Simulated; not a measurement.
## The substitutional impurity Zr_Si in SiC (P6_3mc) at charge 0

How does the lattice of SiC (P6_3mc) respond to Zr_Si at charge 0, and which states lie at the filling edge? The model is a cell of 108 host atoms with 1 Si taken out and 1 Zr put in.

Calculated with an electronic-structure code; plane-wave PAW DFT, r2SCAN; relaxation and single points of a defect supercell.

### Step 1. Set-up

The cell holds 108 atoms: 53 Si, 54 C and 1 Zr. Cell: a = 9.236 Å, b = 9.236 Å, c = 15.108 Å, α = 90.0°, β = 90.0°, γ = 120.0°. It derives from SiC (space group P6_3mc). Nearest the centre at fractional (0.667, 0.667, 0.500): Zr101 at 0.00 Å, C71 at 1.89 Å, C107 at 1.89 Å, C59 at 1.89 Å, C104 at 1.89 Å, Si77 at 3.08 Å, Si53 at 3.08 Å, Si5 at 3.08 Å.

The host's dielectric constants go in as inputs: (7.09, 7.09, 7.35) for the electrons alone, (10.43, 10.43, 10.95) with the ions, computed on the host (DFPT, PBEsol, on the r2SCAN cell), and a cell off the functional's own equilibrium shifts the ionic part.

The cell's shortest repeat is 9.2 Å.

### Step 2. Relaxing the atoms, r2SCAN

Random displacements of about 0.05 Å break the site symmetry at the start, so that the relaxation can reach a distorted minimum if there is one. Forces are taken at one point at (¼, ¼, ¼).

q0.relax/input.yaml

```yaml
crystal:
  lattice:
    - [3.07866498, 0.0, 0.0]
    - [-1.53933249, 2.66620208, 0.0]
    - [0.0, 0.0, 15.1078644]
  atoms:
    - { symbol: Si, position: [0.33333333, 0.66666667, 0.8329854] }
    - { symbol: Si, position: [0.66666667, 0.33333333, 0.3329854] }
    - { symbol: Si, position: [0.66666667, 0.33333333, 0.66650102] }
    - { symbol: Si, position: [0.33333333, 0.66666667, 0.16650102] }
    - { symbol: Si, position: [0.0, 0.0, 0.49972248] }
    - { symbol: Si, position: [0.0, 0.0, 0.99972248] }
    - { symbol: C, position: [0.0, 0.0, 0.87436694] }
    - { symbol: C, position: [0.0, 0.0, 0.37436694] }
    - { symbol: C, position: [0.33333333, 0.66666667, 0.70799668] }
    - { symbol: C, position: [0.66666667, 0.33333333, 0.20799668] }
    - { symbol: C, position: [0.66666667, 0.33333333, 0.54152848] }
    - { symbol: C, position: [0.33333333, 0.66666667, 0.04152848] }
  supercell: [3, 3, 1]
  defects: [{ substitution: { at: 100, symbol: Zr } }]
basis:
  ecutwfc: 500
  xc_grid: 2
hamiltonian:
  xc: r2scan
  pseudopotentials: { kind: paw, paw: { folder: soft_1 } }
kpoints:
  mp_grid: { grid: [1, 1, 1], shift: [0.25, 0.25, 0.25] }
scf:
  occupations: { method: fixed }
  max_iter: 80
output:
  forces: true
  charged_corrections:
    epsilon: [7.09, 7.09, 7.35]
    static_epsilon: [10.43, 10.43, 10.95]
relax:
  f_tol: 0.02
  max_steps: 80
  random_displacement: { amplitude: 0.05, seed: 2338 }
checkpoint:
  write: "../q0.relax.run"
  compress: false
  write_wavefunctions: true
  write_every: 100000
```

On the command line:

```sh
dft run input.yaml --threads 4 --pin off --max-ram 15073MiB --backend cpu --events-out ev --progress --plain --runs-dir out
```

Numbers of over 12 decimals in the logs are rounded to 6 here.

Log:

```text
[... repeated set-up lines and file paths are left out, and long positions are rounded to six places ...]
Engine: dft, aarch64-unknown-linux-gnu
Pseudopotentials: kind: paw
Pseudopotential: Si, paw, valence charge 4, recommended cutoff 500 eV (meta_gga), soft_1/Si.paw
Pseudopotential: C, paw, valence charge 4, recommended cutoff 500 eV (meta_gga), soft_1/C.paw
Pseudopotential: Zr, paw, valence charge 12, recommended cutoff 500 eV (meta_gga), soft_1/Zr.paw
Functional definition: r2SCAN
  parameter k0 = 0.174
  parameter k1 = 0.065
  parameter a1 = 4.9479
  exchange = r2scan_x(k0 = k0, k1 = k1, a1 = a1)
  correlation = r2scan_c
Crystal: 108 atoms, lattice volume = 1116.095 Å³
Basis set: ecut = 500 eV, 28399 PW (Γ), exchange–correlation on 144×144×240 points (8 copies of the dense FFT grid, shifted against one another)
Bands: 328, of which v1, the nominal top of the filled ones, is band 220 counted from 1 (219 counted from 0)
Symmetry: 1 space group operations
k-points: 1
Non-local potential: Si, projectors of the file, l = 0: 2, l = 1: 2, l = 2: 1
Non-local potential: C, projectors of the file, l = 0: 2, l = 1: 2, l = 2: 1
Non-local potential: Zr, projectors of the file, l = 0: 3, l = 1: 2, l = 2: 2, l = 3: 1
PAW form: soft (Blöchl's): semilocal exchange-correlation on the pseudo side does not see the compensation charge
PAW frozen core: Si, regenerated for the run's functional (the file was generated under x = pbe(κ = 0.804, μ = 0.219515), c = pbe(β = 0.066725))
PAW frozen core: C, regenerated for the run's functional (the file was generated under x = pbe(κ = 0.804, μ = 0.219515), c = pbe(β = 0.066725))
PAW frozen core: Zr, regenerated for the run's functional (the file was generated under x = pbe(κ = 0.804, μ = 0.219515), c = pbe(β = 0.066725))
PAW one-centre angular grid: Si, 302 points (default); XC on 160 Gauss nodes
PAW one-centre angular grid: C, 302 points (default); XC on 219 of its mesh's 2255 points in the sphere
PAW one-centre angular grid: Zr, 590 points (default); XC on 160 Gauss nodes
Initial density: superposition of atomic densities (chi_scale 0.1, normalization cell, long waves kept (reshape's long-wave potential 0.44 eV rms))
Initial wavefunctions: pseudopotential atomic-orbital guess
Functional: x = r2scan, c = r2scan; τ floored in thin density (d = 2e-4 eV/Å³)
SCF iter   1: F=—  HF=-51748.474748 eV  |F-HF|=—  |Δ(HF+E_count)|=         —  Δρ=1.35e-1  dr2=2.69e2  dr2_τ=2.86e1  ethr=3.10e-3  ⟨swp⟩=4.0  Hψ=1113  notcnv=0  defer=106
preconditioner: auto → Resta (q_TF=auto, 2.336 Å⁻¹)  ε∞=3.9  [insulator: Δε(μ)=2.139 eV  Ē_g=13.480 eV  n_scr=244 (ndim 8)  ℏωp=23.1 eV  f_vac=0.000  ε∞_Penn≈3.9]
SCF iter   2: F=—  HF=-51681.328224 eV  |F-HF|=—  |Δ(HF+E_count)|=    6.71e1  Δρ=4.98e-2  dr2=2.84e1  dr2_τ=2.83e0  ethr=3.10e-3  ⟨swp⟩=3.0  Hψ=686  notcnv=0  defer=106
SCF iter   3: F=—  HF=-51682.234863 eV  |F-HF|=—  |Δ(HF+E_count)|=   9.07e-1  Δρ=1.88e-2  dr2=2.64e0  dr2_τ=8.81e-2  ethr=3.10e-3  ⟨swp⟩=4.0  Hψ=439  notcnv=0  defer=106
SCF iter   4: F=—  HF=-51682.744092 eV  |F-HF|=—  |Δ(HF+E_count)|=   5.09e-1  Δρ=2.86e-3  dr2=1.41e-1  dr2_τ=1.57e-2  ethr=6.00e-4  ⟨swp⟩=3.0  Hψ=554  notcnv=0  defer=106
SCF iter   5: F=—  HF=-51682.724841 eV  |F-HF|=—  |Δ(HF+E_count)|=   1.93e-2  Δρ=8.48e-4  dr2=4.97e-3  dr2_τ=5.69e-4  ethr=3.20e-5  ⟨swp⟩=4.0  Hψ=395  notcnv=0  defer=106
SCF iter   6: F=—  HF=-51682.726441 eV  |F-HF|=—  |Δ(HF+E_count)|=   1.60e-3  Δρ=1.71e-4  dr2=3.52e-4  dr2_τ=3.21e-5  ethr=1.13e-6  ⟨swp⟩=2.0  Hψ=550  notcnv=0  defer=106
SCF iter   7: F=—  HF=-51682.726507 eV  |F-HF|=—  |Δ(HF+E_count)|=   6.59e-5  Δρ=4.53e-5  dr2=2.67e-5  dr2_τ=2.02e-6  ethr=8.00e-8  ⟨swp⟩=2.0  Hψ=426  notcnv=0  defer=106
SCF iter   8: F=-51682.726505 eV  HF=-51682.726505 eV  |F-HF|=6.22e-7  |Δ(HF+E_count)|=   1.73e-6  Δρ=1.17e-5  dr2=1.61e-6  dr2_τ=2.40e-7  ethr=2.27e-9  ⟨swp⟩=5.0  Hψ=977  notcnv=0
SCF 1 converged in 8 iterations: F = -51682.726505 eV  dr2 = 1.61e-6
  greatest PAW one-centre occupation: 1.008 electrons in one spin orbital (limit 2), on the Zr atom at site 100 (counted from 0), in its partial waves of l = 0
relax step   1: F+E_penalty+E_count = -51682.72650469 eV  Δ(F+E_penalty+E_count) = +0.000e0 eV  max|allowed force component| = 1.063e1 eV/Å  Δτ_max = 0.0000 Å  (8 SCF iters, dr2 threshold 1.00e-5 eV, accepted)
[... the SCF cycles and remarks between the steps are left out from here to the last step ...]
relax step   2: F+E_penalty+E_count = -51688.70501547 eV  Δ(F+E_penalty+E_count) = -5.979e0 eV  max|allowed force component| = 2.507e0 eV/Å  Δτ_max = 0.1956 Å  (6 SCF iters, dr2 threshold 1.00e-4 eV, accepted)
relax step   3: F+E_penalty+E_count = -51689.65296419 eV  Δ(F+E_penalty+E_count) = -9.479e-1 eV  max|allowed force component| = 2.087e-1 eV/Å  Δτ_max = 0.0817 Å  (6 SCF iters, dr2 threshold 1.00e-4 eV, accepted)
relax step   4: F+E_penalty+E_count = -51689.66731398 eV  Δ(F+E_penalty+E_count) = -1.435e-2 eV  max|allowed force component| = 4.651e-2 eV/Å  Δτ_max = 0.0138 Å  (5 SCF iters, dr2 threshold 2.72e-6 eV, accepted)
SCF iter   1: F=—  HF=-51689.668266 eV  |F-HF|=—  |Δ(HF+E_count)|=         —  Δρ=1.62e-4  dr2=3.69e-4  dr2_τ=3.32e-4  ethr=1.03e-6  ⟨swp⟩=5.0  Hψ=583  notcnv=0  defer=106
SCF iter   2: F=—  HF=-51689.668311 eV  |F-HF|=—  |Δ(HF+E_count)|=   4.49e-5  Δρ=8.24e-5  dr2=6.78e-5  dr2_τ=2.46e-6  ethr=8.39e-8  ⟨swp⟩=2.0  Hψ=556  notcnv=0  defer=106
SCF iter   3: F=—  HF=-51689.667828 eV  |F-HF|=—  |Δ(HF+E_count)|=   4.83e-4  Δρ=2.17e-5  dr2=5.16e-6  dr2_τ=7.68e-7  ethr=1.54e-8  ⟨swp⟩=2.0  Hψ=390  notcnv=0  defer=104
SCF iter   4: F=—  HF=-51689.667828 eV  |F-HF|=—  |Δ(HF+E_count)|=   3.04e-7  Δρ=6.53e-6  dr2=3.95e-7  dr2_τ=5.81e-8  ethr=1.17e-9  ⟨swp⟩=2.0  Hψ=444  notcnv=0  defer=104
SCF iter   5: F=-51689.667828 eV  HF=-51689.667828 eV  |F-HF|=7.71e-9  |Δ(HF+E_count)|=   9.64e-8  Δρ=1.68e-6  dr2=2.51e-8  dr2_τ=2.25e-9  ethr=2.27e-11  ⟨swp⟩=5.0  Hψ=995  notcnv=0
SCF 5 converged in 5 iterations: F = -51689.667828 eV  dr2 = 2.51e-8
relax step   5: F+E_penalty+E_count = -51689.66782827 eV  Δ(F+E_penalty+E_count) = -5.143e-4 eV  max|allowed force component| = 6.993e-3 eV/Å  Δτ_max = 0.0023 Å  (5 SCF iters, accepted)
NSCF: frozen V_eff on 1 k-points
the band table was solved once a step of the walk had ended and its energy, with any forces and stress, was formed, with the checks that follow a solve (1734 applications of the Hamiltonian). They found nothing against the state; [...]
iter 1 solved again at ethr=5.72e-12 eV; its pass at ethr=3.10e-3 eV (dr2=2.52e-8 eV) is discarded
SCF iter   1: F=—  HF=-51689.667828 eV  |F-HF|=—  |Δ(HF+E_count)|=         —  Δρ=1.68e-6  dr2=2.52e-8  dr2_τ=2.25e-9  ethr=5.72e-12  ⟨swp⟩=1.0  Hψ=913  notcnv=0
SCF iter   2: F=-51689.667828 eV  HF=-51689.667828 eV  |F-HF|=5.11e-9  |Δ(HF+E_count)|=   6.99e-9  Δρ=1.01e-6  dr2=8.54e-9  dr2_τ=2.83e-10  ethr=5.72e-12  ⟨swp⟩=3.0  Hψ=772  notcnv=0
SCF 6 converged in 2 iterations: F = -51689.667828 eV  dr2 = 8.54e-9
NSCF: frozen V_eff on 1 k-points
the band table was solved once a step of the walk had ended and its energy, with any forces and stress, was formed, with the checks that follow a solve (1053 applications of the Hamiltonian). They found nothing against the state; [...]
SCF converged after 2 iterations
Free energy (F): -51689.667828 eV
Harris-Foulkes:  -51689.667828 eV  (|F-HF|=5.11e-9)
Internal energy: -51689.667828 eV  (E = F + TS)
E sigma→0 (E₀):  -51689.667828 eV
Fermi energy:    9.346633 eV
--- Per-component energies (eV) ---
  E_band       = 1277.685128
  E_kinetic    = 7507.737886
  E_local      = -6028.016324  (includes V_loc(G=0)·N_el)
  E_nonlocal   = 2437.054975
  E_hartree    = 2089.820579
  E_xc         = -5581.337005
  E_vxc        = -6523.393181  (∫ρ·V_xc dr)
  E_paw        = -35939.461191  (= ΣΔE_a)
  E_vpaw       = -601.531801  (= ΣTr[D̂ρ^β])
  E_aug_tail   = 0.000774  (compensation charges beyond the density's cutoff)
  E_vtau       = 306.191761  (kinetic-family band-sum trace: ∫τ·v_τ [+ j·A + Jᵃ·Aᵃ] dr)
  E_ewald      = -16169.914036
  E_core_change = -5.553486  (= ΣΔE_core)
  E_smearing   = -0.000000  (= −TS)
  E_closure    = -0.000000  (closes the sum)
  Σ components = -51689.667828   (vs F -51689.667828, Δ=0.00e0)
--- Forces (eV/Å), atoms counted from 1 ---
  atom   1  Si    -0.00103831    -0.00003380    -0.00273756
  atom   2  Si     0.00320600     0.00087477    -0.00120737
  [... 2 atoms left out ...]
  atom   5  Si    -0.00180280     0.00303506    -0.00020885
  [... 47 atoms left out ...]
  atom  53  Si     0.00165444    -0.00152957    -0.00031369
  [... 5 atoms left out ...]
  atom  59  C      0.00042416    -0.00244689     0.00039143
  [... 5 atoms left out ...]
  atom  65  Si    -0.00205861    -0.00058635    -0.00073709
  [... 5 atoms left out ...]
  atom  71  C      0.00302329     0.00115215     0.00049378
  [... 5 atoms left out ...]
  atom  77  Si     0.00214923    -0.00214587    -0.00196682
  [... 11 atoms left out ...]
  atom  89  Si     0.00000376    -0.00030826     0.00092972
  [... 11 atoms left out ...]
  atom 101  Zr    -0.00521898     0.00215268     0.00588052
  [... 2 atoms left out ...]
  atom 104  C     -0.00247178     0.00065085    -0.00766308
  [... 2 atoms left out ...]
  atom 107  C      0.00419744    -0.00446891    -0.00288718
  [... 1 atom left out ...]
  max |Σ_I F_I| component: 6.82e-2 eV/Å
--- Band table (eV) ---
  k-point 0: bands = ["-39.3125", "-16.9766", "-16.9483", "-16.9194", [... 320 left out ...] "18.2539", "18.2830", "18.2973", "18.3410"]
--- Relaxed structure (5 steps of the walk, 5 accepted, 0 SCFs on fresh bases) ---
  F+E_penalty+E_count = -51689.66782827 eV   max|allowed force component| = 6.993e-3 eV/Å
  atoms:
    - { symbol: Si, position: [0.111366, 0.221212, 0.833048] }
    - { symbol: Si, position: [0.221866, 0.110708, 0.332709] }
    [... 2 atoms left out ...]
    - { symbol: Si, position: [0.003280, 0.001270, 0.500550] }
    [... 47 atoms left out ...]
    - { symbol: Si, position: [0.331318, 0.329314, 0.500561] }
    [... 5 atoms left out ...]
    - { symbol: C, position: [0.545840, 0.422718, 0.546996] }
    [... 5 atoms left out ...]
    - { symbol: Si, position: [0.329928, 0.668076, 0.500268] }
    [... 5 atoms left out ...]
    - { symbol: C, position: [0.542833, 0.789782, 0.547210] }
    [... 5 atoms left out ...]
    - { symbol: Si, position: [0.664545, 0.002687, 0.500275] }
    [... 11 atoms left out ...]
    - { symbol: Si, position: [0.665256, 0.330272, 0.500446] }
    [... 11 atoms left out ...]
    - { symbol: Zr, position: [0.664157, 0.668210, 0.497257] }
    [... 2 atoms left out ...]
    - { symbol: C, position: [0.665898, 0.666845, 0.358855] }
    [... 2 atoms left out ...]
    - { symbol: C, position: [0.909853, 0.786822, 0.546951] }
    [... 1 atom left out ...]
```

Wall time 3.4 min (4 threads of Arm Neoverse V1, shared host); peak memory 3.1 GiB; 13 min of CPU time.

Step by step:

```
step  energy less that of the first step (eV)  largest force component (eV/Å)
   1                                   0.0000                         10.6322
   2                                  -5.9785                          2.5072
   3                                  -6.9265                          0.2087
   4                                  -6.9408                          0.0465
   5                                  -6.9413                          0.0070
```

The atoms that moved most (Å, from the sites as typed, ahead of the random displacement, the mean shift of all atoms taken out):

| atom | dx | dy | dz | length |
| --- | --- | --- | --- | --- |
| C104 | -0.009 | 0.006 | -0.235 | 0.235 |
| C71 | -0.174 | 0.101 | 0.085 | 0.219 |
| C59 | 0.009 | -0.169 | 0.082 | 0.188 |
| C107 | 0.150 | 0.077 | 0.081 | 0.187 |
| Si62 | -0.025 | 0.015 | -0.062 | 0.069 |
| Si50 | -0.004 | -0.018 | -0.058 | 0.061 |
| Si98 | 0.014 | 0.012 | -0.058 | 0.061 |
| Zr101 | -0.032 | 0.017 | -0.038 | 0.052 |

The largest force component ends at 0.0070 eV/Å, within the tolerance of 0.02 eV/Å. The energy fell by 6.94 eV, counted from the randomly displaced start.

Neighbours of Zr101 at the end:

```csv
atom,distance (Å)
C71,2.084
C104,2.091
C59,2.103
C107,2.104
Si65,3.087
Si77,3.088
Si62,3.099
Si53,3.103
Si5,3.105
Si50,3.120
Si98,3.121
Si89,3.127
Si29,3.127
Si63,3.145
```

(Part 1 of 2 ends here.)

[Logs are printed without paths, hosts, clocks, repeated set-up lines and the standing remarks that a program may print on its own settings, such as how far it seeks lower states.]

[Hosts, paths, dates, database ids (printed as entryN), source tags and the programs' standing remarks are cut or masked in the printed files.]

[A defect's name tells the site on which it was built; relaxed atoms can leave that site.]

[For some hosts the program warned that the k-mesh of the response run may be too coarse for force constants and the static dielectric constant; such warnings are not shown here.]
